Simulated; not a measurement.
# Angle-resolved view of monolayer T-SiTe2, part 2 of 3

Wanted: the bands by layer, the work function or ionisation potential, and valence spectra of monolayer T-SiTe2.

DFT, r2SCAN, plane-wave PAW, default files, scalar-relativistic (the session's first sound run).

So far: Set-up; Relaxing the atoms; Bands by layer.

## 3. Bands by layer (continued)

A(k,E), middle over k along the path and E. Zero: Fermi level.

Values in eV⁻¹, 12 rows by 16 columns, each cell a mean:
```
1.03 0.67 0.68 0.58 0.07 0.03 0.02 0.02 0.05 0.39 0.70 0.57 0.41 0.45 0.62 1.06
0.18 0.48 0.47 0.60 0.92 0.59 0.56 0.56 0.78 0.64 0.43 0.32 0.29 0.27 0.26 0.15
0.03 0.04 0.05 0.10 0.32 0.61 0.35 0.53 0.48 0.30 0.05 0.03 0.03 0.02 0.02 0.03
0.25 0.28 0.31 0.32 0.33 0.18 0.31 0.17 0.30 0.24 0.06 0.02 0.02 0.03 0.22 0.25
0.17 0.26 0.30 0.31 0.28 0.53 0.67 0.65 0.35 0.27 0.33 0.28 0.26 0.35 0.29 0.17
0.33 0.25 0.23 0.30 0.58 0.71 0.89 0.74 0.45 0.37 0.46 0.53 0.56 0.47 0.31 0.34
0.03 0.06 0.26 0.27 0.18 0.74 0.76 0.84 0.71 0.44 0.32 0.31 0.32 0.30 0.11 0.03
0.30 0.46 0.41 0.54 0.73 0.16 0.03 0.06 0.38 0.63 0.50 0.46 0.45 0.36 0.27 0.30
0.66 0.49 0.39 0.26 0.04 0.03 0.03 0.03 0.03 0.10 0.31 0.32 0.32 0.41 0.64 0.67
0.02 0.03 0.03 0.03 0.21 0.37 0.35 0.36 0.33 0.06 0.02 0.03 0.03 0.03 0.03 0.02
0.01 0.02 0.07 0.42 0.25 0.03 0.02 0.02 0.09 0.41 0.25 0.03 0.02 0.02 0.02 0.01
0.11 0.42 0.46 0.07 0.01 0.01 0.01 0.01 0.01 0.02 0.24 0.47 0.46 0.46 0.33 0.10
```
Columns: k along the path (Å⁻¹) from 0 to 2.32; rows upwards: E (eV) from -7.7 to 5.08.

Peaks of A(k,E) at the labelled points: for each region the eleven nearest the zero at most, each over 6 % of that point's highest, and the highest may be left out; weight and spread sum the levels within three half widths or 0.3 eV, so near peaks share levels. Peaks of the spectral function, the first 40 of 60 rows:

| point | weight on | E (eV) | A (1/eV) | weight near the peak | rms spread of levels (eV) |
| --- | --- | --- | --- | --- | --- |
| K | total | -3.72 | 6.411 | 2 | 0 |
| K | total | -3.12 | 3.358 | 1 | 0 |
| K | total | -0.32 | 6.388 | 2 | 0 |
| K | total | 1.52 | 3.216 | 1 | 0 |
| K | total | 4.44 | 6.386 | 2 | 0 |
| K | top | -3.72 | 1.343 | 0.419 | 0 |
| K | top | -3.12 | 0.746 | 0.223 | 0 |
| K | top | -0.32 | 1.921 | 0.602 | 0 |
| K | top | 1.52 | 0.935 | 0.291 | 0 |
| K | top | 4.44 | 0.993 | 0.309 | 0 |
| K | middle | -3.72 | 2.661 | 0.834 | 0 |
| K | middle | -3.12 | 0.911 | 0.263 | 0 |
| K | middle | -0.32 | 1.756 | 0.549 | 0 |
| K | middle | 1.52 | 0.896 | 0.278 | 0 |
| K | middle | 4.44 | 3.771 | 1.187 | 0 |
| Γ | total | -5.02 | 3.174 | 1 | 0 |
| Γ | total | -1.38 | 6.571 | 2 | 0 |
| Γ | total | -0.8 | 6.674 | 2 | 0 |
| Γ | total | -0.18 | 4.306 | 2 | 0.083 |
| Γ | total | -0.04 | 4.251 | 2 | 0.083 |
| Γ | total | 1.8 | 3.25 | 1 | 0 |
| Γ | total | 3.1 | 6.379 | 2 | 0 |
| Γ | top | -5.02 | 0.823 | 0.259 | 0 |
| Γ | top | -1.38 | 0.921 | 0.275 | 0 |
| Γ | top | -0.8 | 1.407 | 0.425 | 0 |
| Γ | top | -0.18 | 1.062 | 0.422 | 0.078 |
| Γ | top | 1.8 | 0.389 | 0.118 | 0 |
| Γ | top | 3.1 | 1.331 | 0.418 | 0 |
| Γ | middle | -5.02 | 1.341 | 0.423 | 0 |
| Γ | middle | -1.38 | 3.38 | 1.041 | 0 |
| Γ | middle | -0.8 | 2.247 | 0.659 | 0 |
| Γ | middle | -0.04 | 2.131 | 0.894 | 0.08 |
| Γ | middle | 1.8 | 1.596 | 0.493 | 0 |
| Γ | middle | 3.1 | 2.623 | 0.823 | 0 |
| M | total | -7.44 | 3.191 | 1 | 0 |
| M | total | -4.14 | 3.205 | 1 | 0 |
| M | total | -3.12 | 3.236 | 1 | 0 |
| M | total | -1.82 | 3.255 | 1 | 0 |
| M | total | -0.6 | 3.856 | 2 | 0.106 |
| M | total | -0.4 | 3.894 | 2 | 0.106 |

The DOS has structure finer than the step of the table below, so its rows give means over 1 eV, whole bins alone (the curve runs from -14.4 to 6.42 eV). Peaks (eV: height): total -10.4: 6.84, -0.3: 5.87, 4.3: 6.57, 5.8: 4.80; Te 5p -0.7: 3.87, -0.3: 5.54, 0.9: 2.30, 4.3: 2.36; Te 5s -12.4: 0.898, -11.7: 1.01, -11.1: 2.24, -10.4: 6.05; Si 3p 3.4: 2.16, 3.9: 1.39, 4.3: 3.32, 5.1: 1.14; Si 3s -7.5: 2.08, -6.8: 0.712, -6.4: 0.744, 0.9: 0.979.

The DOS by E, zero at the Fermi level; means over each step; values in states/eV/cell:

| E (eV) | total | Te 5p | Te 5s | Si 3p | Si 3s |
| --- | --- | --- | --- | --- | --- |
| -13 | 0.0694 | 0.00381 | 0.0452 | 0.00116 | 0.0192 |
| -12 | 0.956 | 0.0621 | 0.613 | 0.0887 | 0.191 |
| -11 | 1.34 | 0.0374 | 1.03 | 0.196 | 0.0729 |
| -10 | 1.63 | 0.0105 | 1.44 | 0.156 | 0.0214 |
| -9 | 0 | 0 | 0 | 0 | 0 |
| -8 | 0.420 | 0.122 | 0.0367 | 0.00541 | 0.253 |
| -7 | 0.899 | 0.248 | 0.130 | 0.0273 | 0.487 |
| -6 | 0.423 | 0.106 | 0.0921 | 0.0207 | 0.203 |
| -5 | 0.258 | 0.0732 | 0.0718 | 0.00695 | 0.105 |
| -4 | 1.75 | 1.08 | 0.0752 | 0.569 | 0.00228 |
| -3 | 1.93 | 1.21 | 0.0676 | 0.631 | 0.00431 |
| -2 | 1.96 | 1.28 | 0.0713 | 0.577 | 0.00512 |
| -1 | 1.69 | 1.52 | 0.00922 | 0.0989 | 0.0230 |
| 0 | 2.98 | 2.74 | 0.00422 | 0.0829 | 0.0914 |
| 1 | 1.64 | 1.09 | 0.00756 | 0.0324 | 0.438 |
| 2 | 0.211 | 0.0678 | 0.0196 | 0.0963 | 0.0188 |
| 3 | 1.51 | 0.498 | 0.0792 | 0.812 | 0.00389 |
| 4 | 2.70 | 0.941 | 0.0882 | 1.34 | 0.0112 |
| 5 | 1.62 | 0.443 | 0.0545 | 0.603 | 0.00174 |

This run's widths, added to any smearing of the DOS itself: Gaussian 0.35 eV, Lorentzian 0.05 eV plus 0.08 an eV of depth. The intensity by binding energy, zero at the Fermi level; values in % of the maximum within 13 eV:

| binding energy (eV) | 21.2 eV | 150 eV | 400 eV | 1486.7 eV | 9251.7 eV |
| --- | --- | --- | --- | --- | --- |
| -1 | 0.906 | 1.50 | 1.25 | 1.10 | 1.22 |
| 0 | 54.5 | 44.0 | 55.0 | 54.7 | 54.0 |
| 1 | 26.7 | 23.6 | 27.6 | 27.0 | 27.0 |
| 2 | 30.0 | 60.1 | 40.9 | 32.6 | 33.8 |
| 3 | 29.9 | 66.9 | 42.7 | 32.8 | 33.9 |
| 4 | 24.7 | 57.7 | 36.6 | 28.0 | 29.7 |
| 5 | 3.57 | 18.1 | 11.0 | 7.84 | 9.82 |
| 6 | 3.18 | 25.2 | 14.6 | 9.68 | 11.8 |
| 7 | 5.13 | 43.0 | 24.6 | 15.9 | 18.0 |
| 8 | 3.25 | 29.1 | 16.7 | 10.9 | 12.9 |
| 9 | 0.736 | 15.9 | 9.65 | 7.24 | 13.2 |
| 10 | 0.963 | 64.5 | 40.1 | 31.6 | 64.7 |
| 11 | 1.21 | 78.0 | 47.2 | 36.4 | 72.8 |
| 12 | - | 45.4 | 27.1 | 20.2 | 38.0 |
| 13 | - | 15.8 | 9.48 | 7.06 | 13.1 |
| 14 | - | 5.36 | 3.23 | 2.42 | 4.53 |

Maxima picked by a test of local sharpness, so broad peaks and shoulders can be missing; peaks within 0.45 eV of a curve's cut are left out. Valence peaks, by row:

| photon energy (eV) | binding energy (eV) | height (% of the maximum within 13 eV) | main shell | its share (%) |
| --- | --- | --- | --- | --- |
| 21.2 | 7.45 | 6.688 | Te 5p | 83.52 |
| 21.2 | 5.45 | 4.167 | Te 5p | 87.76 |
| 21.2 | 3.55 | 31.81 | Te 5p | 96.67 |
| 21.2 | 2.95 | 30.07 | Te 5p | 96.6 |
| 21.2 | 2.15 | 31.27 | Te 5p | 96.85 |
| 21.2 | 0.3 | 100 | Te 5p | 99.66 |
| 150 | 10.45 | 100 | Te 5s | 82.41 |
| 150 | 7.45 | 55.75 | Si 3s | 75.1 |
| 150 | 6.65 | 43.48 | Si 3s | 68.75 |
| 150 | 5.5 | 29.52 | Si 3s | 58.21 |
| 150 | 3.55 | 71.06 | Si 3p | 61.54 |
| 150 | 3 | 67.07 | Si 3p | 64.1 |
| 150 | 2.2 | 66.27 | Si 3p | 63.44 |
| 150 | 0.3 | 78.64 | Te 5p | 80.55 |
| 400 | 10.45 | 61.9 | Te 5s | 89.43 |
| 400 | 7.45 | 31.85 | Si 3s | 63.75 |
| 400 | 6.65 | 24.83 | Si 3s | 58.39 |
| 400 | 5.45 | 17.53 | Si 3s | 47.14 |
| 400 | 3.55 | 46.08 | Te 5p | 63.28 |
| 400 | 2.95 | 42.83 | Te 5p | 64.3 |
| 400 | 2.15 | 43.47 | Te 5p | 66.04 |
| 400 | 0.3 | 100 | Te 5p | 94.47 |
| 1487 | 10.45 | 48.75 | Te 5s | 94.97 |
| 1487 | 7.45 | 20.35 | Si 3s | 48.93 |
| 1487 | 6.65 | 16.07 | Si 3s | 44.23 |
| 1487 | 5.45 | 12.02 | Te 5s | 35.56 |
| 1487 | 3.55 | 35.78 | Te 5p | 84.58 |
| 1487 | 2.95 | 32.94 | Te 5p | 86.78 |
| 1487 | 2.15 | 34.01 | Te 5p | 87.61 |
| 1487 | 0.3 | 100 | Te 5p | 98.07 |
| 9252 | 10.45 | 100 | Te 5s | 98.4 |
| 9252 | 7.45 | 22.14 | Te 5s | 46.26 |
| 9252 | 6.65 | 18.66 | Te 5s | 52.89 |
| 9252 | 5.45 | 15.28 | Te 5s | 59.46 |
| 9252 | 3.55 | 37.93 | Te 5p | 78.89 |
| 9252 | 2.95 | 33.96 | Te 5p | 83.22 |
| 9252 | 2.15 | 35.09 | Te 5p | 83.95 |
| 9252 | 0.3 | 98.53 | Te 5p | 98.38 |

From the Fermi level. Table of planar mean, electrostatic potential by z:

z (Å), planar mean, electrostatic potential (eV) and a bar from the least value:
```
        0       5.73 ##############################
        1       5.73 ##############################
        2       5.73 ##############################
        3       5.73 ##############################
        4       5.73 ##############################
        5       5.72 ##############################
        6       5.44 #############################
        7       1.31 ##################
        8       1.08 #################
        9      -4.93 
       10      -3.49 ####
       11       0.72 ################
       12       4.40 ##########################
       13       5.65 ##############################
       14       5.73 ##############################
       15       5.73 ##############################
       16       5.73 ##############################
       17       5.73 ##############################
       18       5.73 ##############################
```

The intensity has structure finer than the step of the table below, so its rows give means over 1 eV, whole bins alone (the curve runs from -14.4 to 1.43 eV). Peaks (eV: height): Si K-beta -10.7: 26.3, -3.4: 100.0; Si K-beta, E along x -11.0: 28.2, -3.1: 116; Si K-beta, E along y -11.0: 28.2, -3.1: 116; Si K-beta, E along z -10.4: 30.2, -3.9: 89.2, -2.1: 114; Si L2,3 -11.9: 23.4, -7.5: 99.6, -0.5: 14.9.

Shapes are the site's partial DOS without matrix elements, which overweights lines from ligand s bands. The intensity by emission energy less the core level's binding energy, zero at the Fermi level; means over each step; values in % of the unpolarised maximum:

| emission energy less the core level's binding energy (eV) | Si K-beta | Si K-beta, E along x | Si K-beta, E along y | Si K-beta, E along z | Si L2,3 |
| --- | --- | --- | --- | --- | --- |
| -13 | 5.26 | 6.70 | 6.70 | 2.40 | 9.68 |
| -12 | 13.5 | 17.5 | 17.5 | 5.59 | 21.9 |
| -11 | 24.0 | 26.7 | 26.7 | 18.7 | 16.8 |
| -10 | 18.2 | 15.7 | 15.7 | 23.1 | 8.76 |
| -9 | 6.69 | 6.24 | 6.24 | 7.59 | 9.13 |
| -8 | 5.07 | 5.56 | 5.56 | 4.08 | 50.6 |
| -7 | 7.01 | 8.45 | 8.45 | 4.13 | 76.8 |
| -6 | 8.86 | 10.1 | 10.1 | 6.36 | 43.1 |
| -5 | 18.7 | 18.2 | 18.2 | 19.7 | 21.0 |
| -4 | 74.5 | 74.0 | 74.0 | 75.5 | 3.94 |
| -3 | 96.0 | 109 | 109 | 70.8 | 2.33 |
| -2 | 80.5 | 68.1 | 68.1 | 105 | 2.04 |
| -1 | 31.2 | 25.0 | 25.0 | 43.5 | 5.27 |
| 0 | 14.4 | 9.18 | 9.18 | 24.0 | 7.09 |

Shapes are the site's partial DOS without matrix elements, which overweights lines from ligand s bands. Emission peaks, by row:

| line | energy (eV) | height (%) |
| --- | --- | --- |
| Si K-beta | -10.65 | 26.34 |
| Si K-beta | -3.35 | 100 |
| Si K-beta | -2.25 | 90.27 |
| Si K-beta | -0.3 | 20.52 |
| Si K-beta, E along x | -11 | 28.24 |
| Si K-beta, E along x | -3.1 | 116.4 |
| Si K-beta, E along y | -11 | 28.24 |
| Si K-beta, E along y | -3.1 | 116.4 |
| Si K-beta, E along z | -10.4 | 30.25 |
| Si K-beta, E along z | -3.85 | 89.22 |
| Si K-beta, E along z | -2.15 | 114.2 |
| Si K-beta, E along z | -0.3 | 35.36 |
| Si L2,3 | -11.85 | 23.45 |
| Si L2,3 | -7.45 | 100 |
| Si L2,3 | -6.65 | 69.16 |
| Si L2,3 | -5.5 | 40.9 |
| Si L2,3 | -0.5 | 15 |

Broadened DOS, unweighted empty DOS against E, zero at the Fermi level; read off at these points:

| E (eV) | broadened DOS, unweighted empty DOS (states/eV/cell) |
| --- | --- |
| -0.93 | 4.2e-5 |
| -0.62 | 0.00611 |
| -0.33 | 0.147 |
| -0.03 | 0.636 |
| 0.07 | 0.741 |
| 0.38 | 0.806 |
| 0.68 | 1.48 |
| 0.97 | 2.25 |
| 1.38 | 0.882 |
| 1.68 | 0.295 |
| 1.98 | 0.121 |
| 2.27 | 0.274 |
| 2.67 | 0.618 |
| 2.98 | 1.00 |
| 3.27 | 2.27 |
| 3.38 | 2.45 |
| 3.58 | 2.16 |
| 3.98 | 2.24 |
| 4.28 | 3.41 |
| 4.58 | 2.49 |
| 4.88 | 1.75 |
| 5.28 | 1.90 |
| 5.58 | 2.39 |
| 5.78 | 2.80 |
| 5.88 | 2.67 |

Recipe: projected DOS times atomic cross section and asymmetry factor (linear light, 10° from the polarisation), occupied states only, Fermi edge at 300 K, a Lorentzian width of 0.05 eV growing by 0.08 eV per eV of binding energy, and a resolution of 0.35 eV. Each atom is damped by exp[−depth/(λ cos θ)], θ = 0° from the normal, λ from the universal curve. Curves are cut 10 eV under the photon energy, above any shell that the free atom's threshold puts out of reach, or at the lower edge of the window: 11.2 eV at 21.2 eV, 14.4 eV at 150 eV, 14.4 eV at 400 eV, 14.4 eV at 1486.7 eV and 14.4 eV at 9251.7 eV. Matrix elements of the solid and inelastic losses aren't modelled, nor non-dipole terms, which matter above 3 keV.

Share of each shell in the spectrum's area (%), by photon energy:

| shell | 21.2 eV | 150 eV | 400 eV | 1486.7 eV | 9251.7 eV |
| --- | --- | --- | --- | --- | --- |
| Te 5s | 0.5 | 35.1 | 34.2 | 35.9 | 56.4 |
| Te 5p | 96.4 | 19.0 | 41.3 | 53.7 | 39.3 |
| Si 3s | 1.4 | 20.3 | 14.3 | 8.8 | 4.2 |
| Si 3p | 1.8 | 25.6 | 10.2 | 1.7 | 0.1 |

Cross sections used, in Mb an electron:

| shell | 21.2 eV | 150 eV | 400 eV | 1486.7 eV | 9251.7 eV |
| --- | --- | --- | --- | --- | --- |
| Te 5s | 0.034 | 0.027 | 0.0072 | 8.4e-4 | 2.5e-5 |
| Te 5p | 1.4 | 0.013 | 0.0048 | 6.2e-4 | 9.8e-6 |
| Si 3s | 0.13 | 0.041 | 0.0078 | 5.3e-4 | 4.8e-6 |
| Si 3p | 0.15 | 0.034 | 0.0038 | 8.8e-5 | 1.4e-7 |

Regions along c: top from 10.6 to 15.1 Å, middle from 8.4 to 10.2 Å. The top region's edge passes close to a layer, so the weights are only a guide.

States with weight above 0.08 nearest the zero at K of the zone, within the window kept, -7.9 to 5.1 eV (levels that the program groups as degenerate share a row):

| E (eV) | weight, total | weight, top | weight, middle |
| --- | --- | --- | --- |
| -7.95 | 1.00 | 0.06 | 0.69 |
| -3.71 | 2.00 | 0.42 | 0.83 |
| -3.11 | 1.00 | 0.22 | 0.26 |
| -0.32 | 2.00 | 0.60 | 0.55 |
| 1.52 | 1.00 | 0.29 | 0.28 |
| 4.45 | 2.00 | 0.31 | 1.19 |

States with weight above 0.08 nearest the zero at Γ of the zone, within the window kept, -7.9 to 5.1 eV (levels that the program groups as degenerate share a row):

| E (eV) | weight, total | weight, top | weight, middle |
| --- | --- | --- | --- |
| -5.01 | 1.00 | 0.26 | 0.42 |
| -1.39 | 2.00 | 0.28 | 1.04 |
| -0.81 | 2.00 | 0.42 | 0.66 |
| -0.19 | 1.00 | 0.28 | 0.34 |
| -0.03 | 1.00 | 0.14 | 0.56 |
| 1.79 | 1.00 | 0.12 | 0.49 |
| 3.11 | 2.00 | 0.42 | 0.82 |

States with weight above 0.08 nearest the zero at M of the zone, within the window kept, -7.9 to 5.1 eV (levels that the program groups as degenerate share a row):

| E (eV) | weight, total | weight, top | weight, middle |
| --- | --- | --- | --- |
| -7.44 | 1.00 | 0.12 | 0.57 |
| -4.15 | 1.00 | 0.22 | 0.34 |
| -3.11 | 1.00 | 0.13 | 0.53 |
| -1.82 | 1.00 | 0.27 | 0.35 |
| -0.60 | 1.00 | 0.21 | 0.49 |
| -0.39 | 1.00 | 0.28 | 0.19 |
| 0.18 | 1.00 | 0.30 | 0.24 |
| 3.40 | 1.00 | 0.21 | 0.34 |
| 4.82 | 1.00 | 0.24 | 0.45 |

The largest force component on a free atom is 0.036 eV/Å, a little over the usual target of 0.03 eV/Å. At the Fermi level the DOS is 3.43 states/eV a cell, and on the broadened curves Te 5p holds 92 % of the total there.

Run time: 19 s on 2 threads of Arm Neoverse V2, shared host (SCF, states at listed k-points, fields at the nuclei and DOS, r2SCAN, SiTe2, 3 atoms, k-mesh 6×6×1, cutoff 500 eV).

(Part 2 of 3 ends here.)

[Logs are printed without paths, hosts, clocks, repeated set-up lines and the standing remarks that a program may print on its own settings, such as how far it seeks lower states.]

[Hosts, paths, dates, database ids (printed as entryN), source tags and the programs' standing remarks are cut or masked in the printed files.]

[Maps of the electrostatic potential energy from the program leave out the sawtooth potential of an applied field or a dipole correction, so their vacuum need not be flat; work functions include it.]
